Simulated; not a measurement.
## Cs2SnBr6 (Fm-3m): G0W0 under other settings

A base run on Cs2SnBr6 (Fm-3m), then changed inputs.

Program: an electronic-structure code. Level of theory: G0W0 on LDA, plane waves, PAW. Results are calculated unless marked as measured.

## 1. Starting point

It takes space group Fm-3m (No. 225, cubic). Conventional cell: a = 10.986 Å, b = 10.986 Å, c = 10.986 Å, α = 90.00°, β = 90.00°, γ = 90.00°. Cs has 12 Br at 3.89 Å nearest. Nearest to Sn lie 6 Br at 2.63 Å. Nearest to Br lie 1 Sn at 2.63 Å and 4 Cs at 3.89 Å. Farther neighbours and most contacts between anions are not listed.

The cell and positions are those that the Materials Project relaxed with its own functionals (PBE, PBE+U or r2SCAN), kept fixed. Spin-orbit coupling is left out unless a step names it. The default PAW set here is soft_2. Its files were made with PBE.

## 2. The base run: 2×2×2 mesh, 459 empty bands, screening to 72 eV

G0W0 replaces the xc potential by the self-energy, built once from these orbitals. Only a window of levels is corrected, while the sums run over the empty bands that the input names.

The input, input.yaml:

```yaml
crystal:
  lattice:
    - [0.0, 5.4931416073, 5.4931416073]
    - [5.4931416073, 0.0, 5.4931416073]
    - [5.4931416073, 5.4931416073, 0.0]
  atoms:
    - { symbol: Cs, position: [0.75, 0.75, 0.75] }
    - { symbol: Cs, position: [0.25, 0.25, 0.25] }
    - { symbol: Sn, position: [0.0, 0.0, 0.0] }
    - { symbol: Br, position: [0.23935161, 0.23935161, 0.76064839] }
    - { symbol: Br, position: [0.76064839, 0.76064839, 0.23935161] }
    - { symbol: Br, position: [0.76064839, 0.23935161, 0.23935161] }
    - { symbol: Br, position: [0.23935161, 0.76064839, 0.23935161] }
    - { symbol: Br, position: [0.23935161, 0.76064839, 0.76064839] }
    - { symbol: Br, position: [0.76064839, 0.23935161, 0.76064839] }
kpoints:
  mp_grid: { grid: [2, 2, 2] }
hamiltonian:
  xc: lda
scf:
  occupations: { method: fixed }
gw:
  n_empty_bands: 459
  ecut_chi: 72
  qp_bands: [v3, c3]
  qp_kpoints: band_edges
  screening: { model: contour_deformation }
```

Run with:

```console
$ dft run input.yaml --threads 3 --pin off --max-ram 92160MiB --backend cuda --events-out ev --progress --plain --runs-dir out --devices 1 --max-vram 13GiB  # rebuilt from the run's record
```

Numbers of over 12 decimals in the logs are rounded to 6 here.

What it wrote:

```text
GPUs: using 1 of 1 available (devices: 1).
Engine: dft, x86_64-unknown-linux-gnu
Pseudopotentials: kind: paw
Pseudopotential: Cs, paw, valence charge 9, recommended cutoff 420 eV (normal), Cs.paw
Pseudopotential: Sn, paw, valence charge 14, recommended cutoff 420 eV (normal), Sn.paw
Pseudopotential: Br, paw, valence charge 7, recommended cutoff 420 eV (normal), Br.paw
Functional definition: SPW92
  exchange = slater_x
  correlation = pw_c
device memory: the entry about to start is reckoned to put 4.2 GiB on a device that reports 22.2 GiB free (of which the cap on the GPU budget leaves the run 13.0 GiB)
GPU FFT provider: cuFFT
GPU libraries: cuBLAS 13.8.2, cuFFT 12.4.0, cuSOLVER 12.3.4
Crystal: 9 atoms, lattice volume = 331.507 Å³
Basis set: ecut = 420 eV, 6423 PW (Γ)
Bands: 46, of which v1, the nominal top of the filled ones, is band 37 counted from 1 (36 counted from 0)
Symmetry: 48 space group operations
Space group: Fm-3m (ITA 225), of the structure as read, at distance tolerance 6.9e-5 Å
k-points: 3 of 8
Non-local potential: Cs, projectors of the file, l = 0: 3, l = 1: 2, l = 2: 2, l = 3: 2
Non-local potential: Sn, projectors of the file, l = 0: 2, l = 1: 2, l = 2: 2, l = 3: 2
Non-local potential: Br, projectors of the file, l = 0: 2, l = 1: 2, l = 2: 2
PAW form: soft (Blöchl's): semilocal exchange-correlation on the pseudo side does not see the compensation charge
PAW frozen core: Cs, regenerated for the run's functional, and the local potential with it (the file was generated under x = pbe(κ = 0.804, μ = 0.219515), c = pbe(β = 0.066725))
PAW frozen core: Sn, regenerated for the run's functional, and the local potential with it (the file was generated under x = pbe(κ = 0.804, μ = 0.219515), c = pbe(β = 0.066725))
PAW frozen core: Br, regenerated for the run's functional, and the local potential with it (the file was generated under x = pbe(κ = 0.804, μ = 0.219515), c = pbe(β = 0.066725))
PAW one-centre angular grid: Cs, 194 points (default); XC on 64 Gauss nodes
PAW one-centre angular grid: Sn, 590 points (default); XC on 64 Gauss nodes
PAW one-centre angular grid: Br, 110 points (default); XC on 64 Gauss nodes
Initial density: superposition of atomic densities (neutral atoms: chi_scale 0, normalization atom), corrected by the library's trained network
Initial wavefunctions: pseudopotential atomic-orbital guess
GPU buffer pool allocated for 157464 grid points (all kernels)
GPU transforms: local potential and band sums: pruned to the plane-wave sphere, on 50×54×54
Functional: x = slater, c = lda
SCF iter   1: F=—  HF=-33063.391787 eV  |F-HF|=—  |Δ(HF+E_count)|=         —  Δρ=4.29e-3  dr2=3.76e-2  ethr=1.77e-3  ⟨swp⟩=5.0  Hψ=549  notcnv=0  defer=18
[...]
E sigma→0 (E₀):  -33063.386157 eV
Fermi energy:    2.238090 eV
--- Per-component energies (eV) ---
  E_band       = -411.646011
  E_kinetic    = 1275.229446
  E_local      = -3737.960530  (includes V_loc(G=0)·N_el)
  E_nonlocal   = 469.783300
  E_hartree    = 1521.899797
  E_xc         = -2289.065971
  E_vxc        = -977.924389  (∫ρ·V_xc dr)
  E_paw        = -26771.591559  (= ΣΔE_a)
  E_vpaw       = -484.575377  (= ΣTr[D̂ρ^β])
  E_aug_tail   = -0.000004  (compensation charges beyond the density's cutoff)
  E_ewald      = -3533.885714
  E_core_change = 2.205079  (= ΣΔE_core)
  E_smearing   = -0.000000  (= −TS)
  E_closure    = -0.000000  (closes the sum)
  Σ components = -33063.386157   (vs F -33063.386157, Δ=0.00e0)
--- Band table (eV) ---
  k-point 0: bands = [... 33 lower, 1.8257, 2.2381, 2.2381, 2.2381, 3.4677, 6.9133, 7.2662, 7.2662, ... 5 higher]
  k-point 1: bands = [... 33 lower, 1.7892, 1.9814, 1.9979, 1.9979, 4.3378, 6.9247, 8.2047, 8.4611, ... 5 higher]
  k-point 2: bands = [... 33 lower, 1.5659, 1.6048, 1.6048, 2.2168, 4.5825, 8.0541, 8.0541, 8.3738, ... 5 higher]
--- G₀W₀: contour deformation, 6 samples at zero and on the imaginary axis and 2 off it, 8 q-points, 459 empty bands' worth ---
  eigenvalues of the whole cell's RPA ε∞ on this k-mesh (on a slab, of 1 + 4πα/V) = 3.8567, 3.8567, 3.8567; static W/v taken at q = 0 is 0.259290
  gw.qp_kpoints: band_edges: 3 of 3 stored k-points solved, in 1 pass; an edge of the gap read off the rows below is read off those points alone
  `?` marks the rows in doubt; gw_qp.tsv's column doubts and the gw_qp event give each row's grounds
    ik  band        ε_KS         Σx   Σc(E_QP)       V_xc       Z   E_QP_lin       E_QP  E_QP is
     0    35      2.2381   -20.0251     2.7661   -16.4202  0.7519     1.3655     1.3993  root
     0    36      2.2381   -20.0251     2.7661   -16.4202  0.7519     1.3655     1.3993  root
     0    37      2.2381   -20.0251     2.7661   -16.4202  0.7519     1.3655     1.3993  root
     0    38      3.4677   -11.0844    -2.7648   -14.8694  0.7840     4.5387     4.4877  root
     0    39      6.9133    -4.5767    -3.5742    -9.0618  0.8160     7.8615     7.8242  root
     0    40      7.2662    -7.1125    -3.7580   -11.9320  0.8252     8.4321     8.3277  root ?
     1    35      1.9814   -19.6803     2.8186   -15.9940  0.7488     1.0751     1.1138  root
     1    36      1.9979   -19.7646     2.6752   -16.2876  0.7496     1.1653     1.1960  root
     1    37      1.9979   -19.7646     2.6752   -16.2876  0.7496     1.1653     1.1960  root
     1    38      4.3378   -12.4232    -2.9608   -16.5096  0.7781     5.5546     5.4634  root ?
     1    39      6.9247    -7.0889    -3.7198   -11.8213  0.7960     7.9886     7.9373  root
     1    40      8.2047    -4.8535    -3.6961    -9.5124  0.8106     9.2154     9.1675  root
     2    35      1.6048   -19.3088     2.7593   -15.7236  0.7440     0.7431     0.7789  root
     2    36      1.6048   -19.3088     2.7593   -15.7236  0.7440     0.7431     0.7789  root
     2    37      2.2168   -19.9511     2.7563   -16.3565  0.7518     1.3446     1.3785  root
     2    38      4.5825   -12.8579    -3.0242   -17.0322  0.7760     5.8418     5.7325  root ?
     2    39      8.0541    -8.5115    -4.1021   -13.7607  0.7764     9.3181     9.2012  root ?
     2    40      8.0541    -8.5115    -4.1021   -13.7607  0.7764     9.3181     9.2012  root ?
[key lines of the parts left out:]
SCF converged after 7 iterations
Free energy (F): -33063.386157 eV
```

Elapsed: 8.6 s, on 1 × NVIDIA H100 80GB HBM3 (shared by 6 runs) with 3 threads of AMD EPYC 7R13 (Zen 3), shared host; peak memory 1.5 GiB; 11 s of CPU time.

This step gave:

```yaml
bands_summed: 496
rpa_eps_infinity_on_this_mesh_eigenvalues: 3.857, 3.857, 3.857
plane_waves_in_the_screening_matrix: 459
q_points_in_the_mesh: 8
g0w0_gap_on_the_mesh: 3.088 eV
k_of_the_valence_top: 0, 0, 0
k_of_the_conduction_bottom: 0, 0, 0
starting_gap_on_the_mesh: 1.230 eV
z_at_the_valence_top: 0.7519
z_at_the_conduction_bottom: 0.7840
least_direct_g0w0_gap_on_the_computed_points: 3.088 eV
```

The gap on the mesh goes from 1.23 eV to 3.09 eV, a correction of +1.86 eV. Between the two edge states, bare exchange in place of the xc potential would open the gap by 7.39 eV, and correlation takes back 5.53 eV.

## 3. Variant: no symmetry

Edit input.yaml of step 2 so:

```diff
@@ -15,2 +15,3 @@
     - { symbol: Br, position: [0.76064839, 0.23935161, 0.76064839] }
+  symmetry: { detect: false }
 kpoints:
@@ -22,4 +23,4 @@
 gw:
-  n_empty_bands: 459
-  ecut_chi: 72
+  n_empty_bands: 349
+  ecut_chi: 60
   qp_bands: [v3, c3]
```

What it wrote:

```text
GPUs: using 1 of 1 available (devices: 1).
[...]
GPU FFT provider: cuFFT
GPU libraries: cuBLAS 13.8.2, cuFFT 12.4.0, cuSOLVER 12.3.4
Crystal: 9 atoms, lattice volume = 331.507 Å³
Basis set: ecut = 420 eV, 6423 PW (Γ)
Bands: 46, of which v1, the nominal top of the filled ones, is band 37 counted from 1 (36 counted from 0)
Symmetry: 1 space group operations
k-points: 8
[...]
GPU buffer pool allocated for 157464 grid points (all kernels)
[...]
SCF iter   1: F=—  HF=-33063.392596 eV  |F-HF|=—  |Δ(HF+E_count)|=         —  Δρ=4.28e-3  dr2=3.78e-2  ethr=1.77e-3  ⟨swp⟩=5.1  Hψ=1454  notcnv=0  defer=50
[...]
SCF iter   7: F=-33063.386157 eV  HF=-33063.386157 eV  |F-HF|=1.28e-8  |Δ(HF+E_count)|=   1.08e-7  Δρ=2.58e-6  dr2=4.08e-8  ethr=1.35e-10  ⟨swp⟩=19.5  Hψ=2367  notcnv=0
SCF 1 converged in 7 iterations: F = -33063.386157 eV  dr2 = 4.08e-8
[...]
NSCF: frozen V_eff on 8 k-points
[...]
G₀W₀ screening: q 1/8
[... further progress lines ...]
[...]
SCF converged after 7 iterations
Free energy (F): -33063.386157 eV
[...]
Internal energy: -33063.386157 eV  (E = F + TS)
E sigma→0 (E₀):  -33063.386157 eV
Fermi energy:    2.238051 eV
[...]
--- Band table (eV; the first three rows and the last of 8) ---
  k-point 0: bands = [... 33 lower, 1.8257, 2.2380, 2.2380, 2.2381, 3.4677, 6.9133, 7.2662, 7.2662, ... 5 higher]
  k-point 1: bands = [... 33 lower, 1.7892, 1.9814, 1.9978, 1.9978, 4.3378, 6.9247, 8.2046, 8.4611, ... 5 higher]
  k-point 2: bands = [... 33 lower, 1.7892, 1.9814, 1.9978, 1.9978, 4.3378, 6.9247, 8.2046, 8.4611, ... 5 higher]
  k-point 7: bands = [... 33 lower, 1.7892, 1.9814, 1.9978, 1.9978, 4.3378, 6.9247, 8.2046, 8.4611, ... 5 higher]
[...]
0    35      2.2380   -20.0251     2.8561   -16.4202  0.7533     1.4644     1.4893  root
     0    36      2.2380   -20.0251     2.8561   -16.4202  0.7533     1.4644     1.4893  root
     0    37      2.2380   -20.0251     2.8561   -16.4202  0.7533     1.4644     1.4893  root
     0    38      3.4677   -11.0844    -2.6920   -14.8694  0.7858     4.6331     4.5606  root ?
     0    39      6.9133    -4.5767    -3.5574    -9.0618  0.8159     7.8805     7.8410  root
     0    40      7.2662    -7.1125    -3.7082   -11.9320  0.8249     8.5030     8.3775  root ?
     1    35      1.9814   -19.6803     2.9036   -15.9940  0.7500     1.1697     1.1987  root
     1    36      1.9978   -19.7647     2.7622   -16.2876  0.7511     1.2603     1.2830  root
     1    37      1.9978   -19.7647     2.7622   -16.2876  0.7511     1.2603     1.2830  root
     1    38      4.3378   -12.4232    -2.7728   -16.5096  0.7801     5.6679     5.6514  root
     1    39      6.9247    -7.0889    -3.6647   -11.8213  0.7967     8.0593     7.9924  root ?
[...]
2    39      6.9247    -7.0889    -3.6647   -11.8213  0.7967     8.0593     7.9924  root ?
[...]
4    39      6.9247    -7.0889    -3.6647   -11.8213  0.7967     8.0593     7.9924  root ?
[...]
7    36      1.9978   -19.7647     2.7622   -16.2876  0.7511     1.2603     1.2830  root
     7    37      1.9978   -19.7647     2.7622   -16.2876  0.7511     1.2603     1.2830  root
     7    38      4.3378   -12.4232    -2.7728   -16.5096  0.7801     5.6679     5.6514  root
     7    39      6.9247    -7.0889    -3.6647   -11.8213  0.7967     8.0593     7.9924  root ?
     7    40      8.2046    -4.8535    -3.6697    -9.5125  0.8106     9.2466     9.1939  root
```

Wall time 15 s (1 × NVIDIA H100 80GB HBM3 (shared by 6 runs) with 3 threads); peak memory 1.6 GiB.

The G0W0 gap on the mesh is 3.071 eV.

Against the base:

| setting | base | variant |
| --- | --- | --- |
| empty bands | 459 | 349 |
| screening cutoff (eV) | 72 | 60 |
| symmetry detection | - | false |

| quantity | variant | base |
| --- | --- | --- |
| starting gap on the mesh | 1.230 | 1.230 |
| G0W0 gap on the mesh | 3.071 | 3.088 |
| least direct G0W0 gap on the computed points | 3.071 | 3.088 |
| Z at the valence top | 0.753 | 0.752 |
| Z at the conduction bottom | 0.786 | 0.784 |

## 4. What came out

- base: 3.09 eV, 8.6 s
- no symmetry: 3.07 eV, 15 s

**Reading.** No symmetry: the gap moves by −0.02 eV. The variant differs from the base in empty bands, screening cutoff and symmetry detection together, so the change can't be laid to one of them. Symmetry itself changes the cost, not the physics. All runs here use a coarse mesh and modest cutoffs; they test settings and are not final values. The 2×2×2 mesh is coarse for this cell (its supercell is 16 Å along the shortest edge). The RPA ε∞ on it, from the LDA start, is 3.86; such meshes misread the long-range screening, most where the gap is narrow. The many-body steps are scalar-relativistic: spin-orbit coupling is not in them.

[Paths, hosts, dates, memory and timing lines, banners, echoed tables and standing remarks are left out of the program output.]

[Logs are printed without paths, hosts, clocks, repeated set-up lines and the standing remarks that a program may print on its own settings, such as how far it seeks lower states.]

[Runs of the session that timed out or met a known fault of the program may be left out.]

[Cells called generated may have been cut or substituted from an entry of the Crystallography Open Database or the Materials Project.]

[Hosts, paths, dates, database ids (printed as entryN), source tags and the programs' standing remarks are cut or masked in the printed files.]
